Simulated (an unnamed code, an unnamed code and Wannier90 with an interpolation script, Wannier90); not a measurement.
# Settings in Wannier-interpolated G0W0: PbClF (Matlockite), part 2 of 2

Wanted: errors and cost of interpolated bands of PbClF (Matlockite) under coarser or faulty settings.

Wannier90 4.0.3; maximally localised Wannier functions from the overlaps of LDA states (plane waves, PAW). Known limits of the many-body steps: not at the basis limit; no spin-orbit coupling; coarse k mesh.

So far. Step 2 (Wannier model on 8×8×4, by Wannier90): Near the gap the model misses directly solved bands by 0.6 meV r.m.s. and by 6 meV at most in the window tested. This tests the starting bands, not the corrections carried with them. Step 3 (Wannier model on 8×8×4, by the program's own minimiser): Near the gap the model misses directly solved bands by 0.6 meV r.m.s. and by 6 meV at most in the window tested. This tests the starting bands, not the corrections carried with them.

**4. Wannier model on 4×4×2, by Wannier90**

This step: maximally localised Wannier functions from the overlaps of LDA states (plane waves, PAW).

Input file w.win:

```
num_iter = 1200
conv_tol = 1.0e-8
conv_window = 5
dis_num_iter = 4000
dis_conv_tol = 1.0e-8
dis_mix_ratio = 0.7
write_hr = true
use_ws_distance = false
num_print_cycles = 50
! dft wannier90 interface
! projections by site (counted from 0) and shell: 2 3P, 3 3P, 4 2P, 5 2P, 0 6P, 1 6P
! states of the run's bands (counted from 1): 1-35
num_bands = 35
num_wann  = 18
dis_win_min = 0.83
dis_win_max = 13.89
dis_froz_min = 0.83
dis_froz_max = 10.89
guiding_centres = true

begin unit_cell_cart
Ang
                    4.106                      0.0                      0.0
                      0.0                    4.106                      0.0
                      0.0                      0.0                     7.23
end unit_cell_cart

begin atoms_frac
Pb                       0.0                      0.5                      0.2
Pb                       0.5                      0.0                      0.8
Cl                       0.0                      0.5                     0.65
Cl                       0.5                      0.0                     0.35
F                        0.0                      0.0                      0.0
F                        0.5                      0.5                      0.0
end atoms_frac

mp_grid = 4 4 2

[... the mesh's points ...]
```

Run with:

```sh
OMP_NUM_THREADS=1 mpirun -n 4 wannier90.x w > wannier90.x.log
```

Numbers of over 12 decimals in the logs are rounded to 6 here.

The program printed:

```text
[banner, memory and clock lines left out]
TEM
                                    ------

                              Lattice Vectors (Ang)
                    a_1     4.106000   0.000000   0.000000
                    a_2     0.000000   4.106000   0.000000
                    a_3     0.000000   0.000000   7.230000

                   Unit Cell Volume:     121.89228  (Ang^3)

                        Reciprocal-Space Vectors (Ang^-1)
                    b_1     1.530245   0.000000   0.000000
                    b_2     0.000000   1.530245   0.000000
                    b_3     0.000000   0.000000   0.869044

 *----------------------------------------------------------------------------*
 |   Site       Fractional Coordinate          Cartesian Coordinate (Ang)     |
 +----------------------------------------------------------------------------+
 | pb   1   0.00000   0.50000   0.20000   |    0.00000   2.05300   1.44600    |
 | pb   2   0.50000   0.00000   0.80000   |    2.05300   0.00000   5.78400    |
 | cl   1   0.00000   0.50000   0.65000   |    0.00000   2.05300   4.69950    |
 | cl   2   0.50000   0.00000   0.35000   |    2.05300   0.00000   2.53050    |
 | f    1   0.00000   0.00000   0.00000   |    0.00000   0.00000   0.00000    |
 | f    2   0.50000   0.50000   0.00000   |    2.05300   2.05300   0.00000    |
 *----------------------------------------------------------------------------*
                                ------------
                                K-POINT GRID
                                ------------

             Grid size =  4 x  4 x  2      Total points =   32

 *---------------------------------- MAIN ------------------------------------*
 |  Number of Wannier Functions               :                18             |
[...]
Sum of centres and spreads ( 18.477000, 18.477000, 43.380000 )    31.42426248

      1    -0.229E+00     0.7546783335       31.4242624751       0.02  <-- CONV
        O_D=      0.0710926 O_OD=      1.8973106 O_TOT=     31.4242625 <-- SPRD
 Delta: O_D= -0.9493759E-03 O_OD= -0.2281817E+00 O_TOT= -0.2291310E+00 <-- DLTA

             <<<     Delta < 1.000E-08  over  5 iterations     >>>
             <<< Wannierisation convergence criteria satisfied >>>

 Final State
[...]
WF centre and spread   17  (  2.053000, -0.000000,  5.612526 )     2.78211685
  WF centre and spread   18  (  2.053000, -0.000000,  5.612526 )     2.78211685
  Sum of centres and spreads ( 18.477000, 18.477000, 43.380000 )    31.33568854

         Spreads (Ang^2)       Omega I      =    29.455859270
        ================       Omega D      =     0.068258208
                               Omega OD     =     1.811571058
    Final Spread (Ang^2)       Omega Total  =    31.335688535

 Writing checkpoint file w.chk... done

 *---------------------------------------------------------------------------*
 |                               PLOTTING                                    |
 *---------------------------------------------------------------------------*

 All done: wannier90 exiting
```

Numbers from this step:

* gauge-invariant spread: 29.46 Å²
* diagonal spread: 0.06826 Å²
* off-diagonal spread: 1.812 Å²
* total spread: 31.34 Å²
* disentanglement steps: 3
* r.m.s. interpolation error: 0.007076 eV
* r.m.s. error near the gap: 0.009191 eV

Near the gap the model misses directly solved bands by 9.2 meV r.m.s. and by 68 meV at most in the window tested. This tests the starting bands, not the corrections carried with them.

Frozen up to 5.50 eV; above it the model need not follow the bands. The electronic bands at the labelled points (eV, zero at the valence-band top; v1 is the highest filled band, c1 the lowest empty one):

```tsv
point	v4	v3	v2	v1	c1	c2	c3	c4
Γ	-1.41	-0.94	-0.94	-0.33	4.07	5.16	6.32	6.32
halfway	-0.90	-0.84	-0.38	-0.25	4.51	5.22	5.29	5.71
X	-0.88	-0.88	-0.15	-0.15	4.28	4.28	5.52	5.52
halfway	-0.82	-0.82	-0.64	-0.64	4.87	4.87	5.38	5.38
M	-1.10	-1.10	-0.53	-0.53	4.85	4.85	5.99	5.99
halfway	-1.03	-0.55	-0.49	-0.31	4.52	5.35	5.39	5.75
Γ	-1.41	-0.94	-0.94	-0.33	4.07	5.16	6.32	6.32
halfway	-1.42	-0.83	-0.83	-0.17	3.60	4.90	6.44	6.44
Z	-1.06	-0.74	-0.74	0.00	3.10	4.60	6.66	6.66
halfway	-1.02	-0.72	-0.33	-0.30	4.01	4.43	5.51	6.04
R	-0.84	-0.84	-0.18	-0.18	4.04	4.04	5.56	5.56
halfway	-0.94	-0.94	-0.66	-0.66	4.13	4.13	5.83	5.83
A	-1.83	-1.83	-0.99	-0.99	4.91	4.91	5.68	5.68
halfway	-1.03	-0.67	-0.56	-0.29	3.78	5.30	5.36	5.55
Z	-1.06	-0.74	-0.74	0.00	3.10	4.60	6.66	6.66
jump to X	-0.88	-0.88	-0.15	-0.15	4.28	4.28	5.52	5.52
halfway	-0.88	-0.88	-0.17	-0.17	4.17	4.17	5.54	5.54
R	-0.84	-0.84	-0.18	-0.18	4.04	4.04	5.56	5.56
jump to M	-1.10	-1.10	-0.53	-0.53	4.85	4.85	5.99	5.99
halfway	-1.35	-1.35	-0.73	-0.73	4.88	4.88	5.83	5.83
A	-1.83	-1.83	-0.99	-0.99	4.91	4.91	5.68	5.68
```

The same for Kohn-Sham, solved directly:

```tsv
point	v4	v3	v2	v1	c1	c2	c3	c4
Γ	-1.41	-0.94	-0.94	-0.33	4.07	5.16	6.32	6.32
X	-0.88	-0.88	-0.15	-0.15	4.28	4.28	5.52	5.52
M	-1.10	-1.10	-0.53	-0.53	4.85	4.85	5.99	5.99
Γ	-1.41	-0.94	-0.94	-0.33	4.07	5.16	6.32	6.32
Z	-1.06	-0.74	-0.74	0.00	3.10	4.60	6.66	6.66
R	-0.84	-0.84	-0.18	-0.18	4.04	4.04	5.56	5.56
A	-1.83	-1.83	-0.99	-0.99	4.91	4.91	5.68	5.68
Z	-1.06	-0.74	-0.74	0.00	3.10	4.60	6.66	6.66
X	-0.88	-0.88	-0.15	-0.15	4.28	4.28	5.52	5.52
R	-0.84	-0.84	-0.18	-0.18	4.04	4.04	5.56	5.56
M	-1.10	-1.10	-0.53	-0.53	4.85	4.85	5.99	5.99
A	-1.83	-1.83	-0.99	-0.99	4.91	4.91	5.68	5.68
```

**5. G0W0: 4×4×2 mesh, 458 empty bands, screening to 140 eV**

Now the one-shot GW correction: screening in the RPA, then the self-energy of the levels asked for.

This step: G0W0 on LDA, plane waves, PAW.

Input file input.yaml:

```yaml
crystal:
  lattice:
    - [4.106, 0.0, 0.0]
    - [0.0, 4.106, 0.0]
    - [0.0, 0.0, 7.23]
  atoms:
    - { symbol: Pb, position: [0.0, 0.5, 0.2] }
    - { symbol: Pb, position: [0.5, 0.0, 0.8] }
    - { symbol: Cl, position: [0.0, 0.5, 0.65] }
    - { symbol: Cl, position: [0.5, 0.0, 0.35] }
    - { symbol: F, position: [0.0, 0.0, 0.0] }
    - { symbol: F, position: [0.5, 0.5, 0.0] }
kpoints:
  mp_grid: { grid: [4, 4, 2] }
hamiltonian:
  xc: lda
scf:
  occupations: { method: fixed }
gw:
  n_empty_bands: 458
  ecut_chi: 140.0
  qp_bands: [v12, c4]
  screening: { model: contour_deformation }
```

Run with:

```sh
dft run input.yaml --threads 4 --pin off --max-ram 18432MiB --backend cpu --events-out ev --progress --plain --runs-dir out
```

The program printed:

```text
[...]
Crystal: 6 atoms, lattice volume = 121.892 Å³
Basis set: ecut = 420 eV, 2385 PW (Γ)
Bands: 34, of which v1, the nominal top of the filled ones, is band 28 counted from 1 (27 counted from 0)
Symmetry: 16 space group operations
[...]
k-points: 12 of 32
[...]
0    24      3.9819   -20.9865     3.4465   -16.5871  0.7351     3.0092     3.0289  root
[...]
11    29     10.2999   -10.5410    -3.8061   -15.2422  0.7989    11.2047    11.1949  root
    11    30     10.2999   -10.5410    -3.8061   -15.2422  0.7989    11.2047    11.1949  root
    11    31     11.0733   -11.1684    -3.7997   -16.0456  0.7919    12.1683    12.1508  root
    11    32     11.0733   -11.1684    -3.7997   -16.0456  0.7919    12.1683    12.1508  root
[key lines of the parts left out:]
SCF converged after 7 iterations
Free energy (F): -26885.402103 eV
Fermi energy:    5.393663 eV
```

The job ended after 8.8 min (4 threads; peak memory 1.8 GiB; 32 min of CPU time).

The G0W0 gap on the mesh is 4.825 eV.

**6. G0W0: 4×4×2 mesh, 213 empty bands, screening to 84 eV**

input.yaml: that of step 5 with these lines changed.

```diff
@@ -19,4 +19,4 @@
 gw:
-  n_empty_bands: 458
-  ecut_chi: 140.0
+  n_empty_bands: 213
+  ecut_chi: 84
   qp_bands: [v12, c4]
```

The program printed:

```text
[...]
Crystal: 6 atoms, lattice volume = 121.892 Å³
Basis set: ecut = 420 eV, 2385 PW (Γ)
Bands: 34, of which v1, the nominal top of the filled ones, is band 28 counted from 1 (27 counted from 0)
Symmetry: 16 space group operations
[...]
k-points: 12 of 32
[...]
0    24      3.9819   -20.9865     3.6360   -16.5871  0.7384     3.2062     3.2185  root
[...]
11    29     10.2999   -10.5410    -3.6109   -15.2422  0.8009    11.4051    11.3901  root
    11    30     10.2999   -10.5410    -3.6109   -15.2422  0.8009    11.4051    11.3901  root
    11    31     11.0733   -11.1684    -3.6220   -16.0456  0.7939    12.3530    12.3285  root
    11    32     11.0733   -11.1684    -3.6220   -16.0456  0.7939    12.3530    12.3285  root
[key lines of the parts left out:]
SCF converged after 7 iterations
Free energy (F): -26885.402103 eV
Fermi energy:    5.393663 eV
```

Wall time 1.8 min (4 threads); peak memory 0.84 GiB.

The G0W0 gap on the mesh is 4.707 eV.

**7. G0W0: 4×4×2 mesh, 458 empty bands, screening to 140 eV, plasmon pole**

input.yaml: that of step 6 with these lines changed.

```diff
@@ -19,5 +19,5 @@
 gw:
-  n_empty_bands: 213
-  ecut_chi: 84
+  n_empty_bands: 458
+  ecut_chi: 140.0
   qp_bands: [v12, c4]
-  screening: { model: contour_deformation }
+  screening: { model: godby_needs }
```

The program printed:

```text
[...]
Crystal: 6 atoms, lattice volume = 121.892 Å³
Basis set: ecut = 420 eV, 2385 PW (Γ)
Bands: 34, of which v1, the nominal top of the filled ones, is band 28 counted from 1 (27 counted from 0)
Symmetry: 16 space group operations
[...]
k-points: 12 of 32
[...]
0    24      3.9819   -20.9865     3.3473   -16.5871  0.7808     2.9236     2.9297  root
[...]
11    29     10.2999   -10.5410    -3.7187   -15.2422  0.8206    11.2871    11.2823  root
    11    30     10.2999   -10.5410    -3.7187   -15.2422  0.8206    11.2871    11.2823  root
    11    31     11.0733   -11.1684    -3.6794   -16.0456  0.8150    12.2793    12.2711  root
    11    32     11.0733   -11.1684    -3.6794   -16.0456  0.8150    12.2793    12.2711  root
[key lines of the parts left out:]
SCF converged after 7 iterations
Free energy (F): -26885.402103 eV
Fermi energy:    5.393663 eV
```

The job ended after 12 min (4 threads; peak memory 1.8 GiB; 47 min of CPU time).

The G0W0 gap on the mesh is 4.903 eV.

**8. Interpolated results**

Times are wall times on 4 threads of Arm Neoverse V1, shared host. The host was busy with other work, so they are no guide to cost.

```tsv
GW mesh	empty bands	cutoff (eV)	frequency	gap on mesh (eV)	gap over zone (eV)	direct gap (eV)	valence width (eV)	GW time
4×4×2	458	140	contour deformation	4.825	4.764	4.825	4.482	8.8 min
4×4×2	213	84	contour deformation	4.707	4.657	4.707	4.624	1.8 min
4×4×2	458	140	plasmon pole	4.903	4.803	4.917	4.605	12 min
```

**9. Results**

| Item | Value |
| --- | --- |
| 4×4×2 mesh, 458 empty bands, screening to 140 eV | 4.76 eV |
| 4×4×2 mesh, 213 empty bands, screening to 84 eV | 4.66 eV |
| 4×4×2 mesh, 458 empty bands, screening to 140 eV, plasmon pole | 4.80 eV |

The largest change, −0.11 eV in the gap over the zone, comes with 4×4×2 mesh, 213 empty bands, screening to 84 eV. The first run is a reference, not a converged one, and where a row moves several settings no single cause can be named. The program's own minimiser ends at the same spread as the first model, 34.0 Å², from the same trial orbitals; this need not be the lowest minimum. Coarser Wannier mesh (4×4×2): the miss near the gap goes from under 1 (the model on 8×8×4) to 9 meV and the total spread from 34.0 to 31.3 Å². With 4×4×2 mesh, 213 empty bands, screening to 84 eV the gap over the zone moves by −0.11 eV and that on the mesh by −0.12 eV. With 4×4×2 mesh, 458 empty bands, screening to 140 eV, plasmon pole the gap over the zone moves by +0.04 eV and that on the mesh by +0.08 eV. Gaps over the zone and on the mesh differ where an edge lies off the mesh, or where a GW run starts from another density: the starting gap over the zone is 3.098 eV, on the GW meshes it is 3.098 eV. The 4×4×2 mesh is coarse for this cell (its supercell is 14 Å along the shortest edge). The RPA ε∞ on it, from the LDA start, is 4.29 and 4.77; such meshes misread the long-range screening, most where the gap is narrow. Where an edge is built on 6p states of lead, bismuth or thallium, scalar-relativistic gaps usually stand too wide, by a few tenths to over one eV. The many-body steps are scalar-relativistic: spin-orbit coupling is not in them.

[Paths, hosts, dates, memory and timing lines, banners, echoed tables and standing remarks are left out of the program output.]

[Logs are printed without paths, hosts, clocks, repeated set-up lines and the standing remarks that a program may print on its own settings, such as how far it seeks lower states.]

[Runs of the session that timed out or met a known fault of the program may be left out.]

[Hosts, paths, dates, database ids (printed as entryN), source tags and the programs' standing remarks are cut or masked in the printed files.]
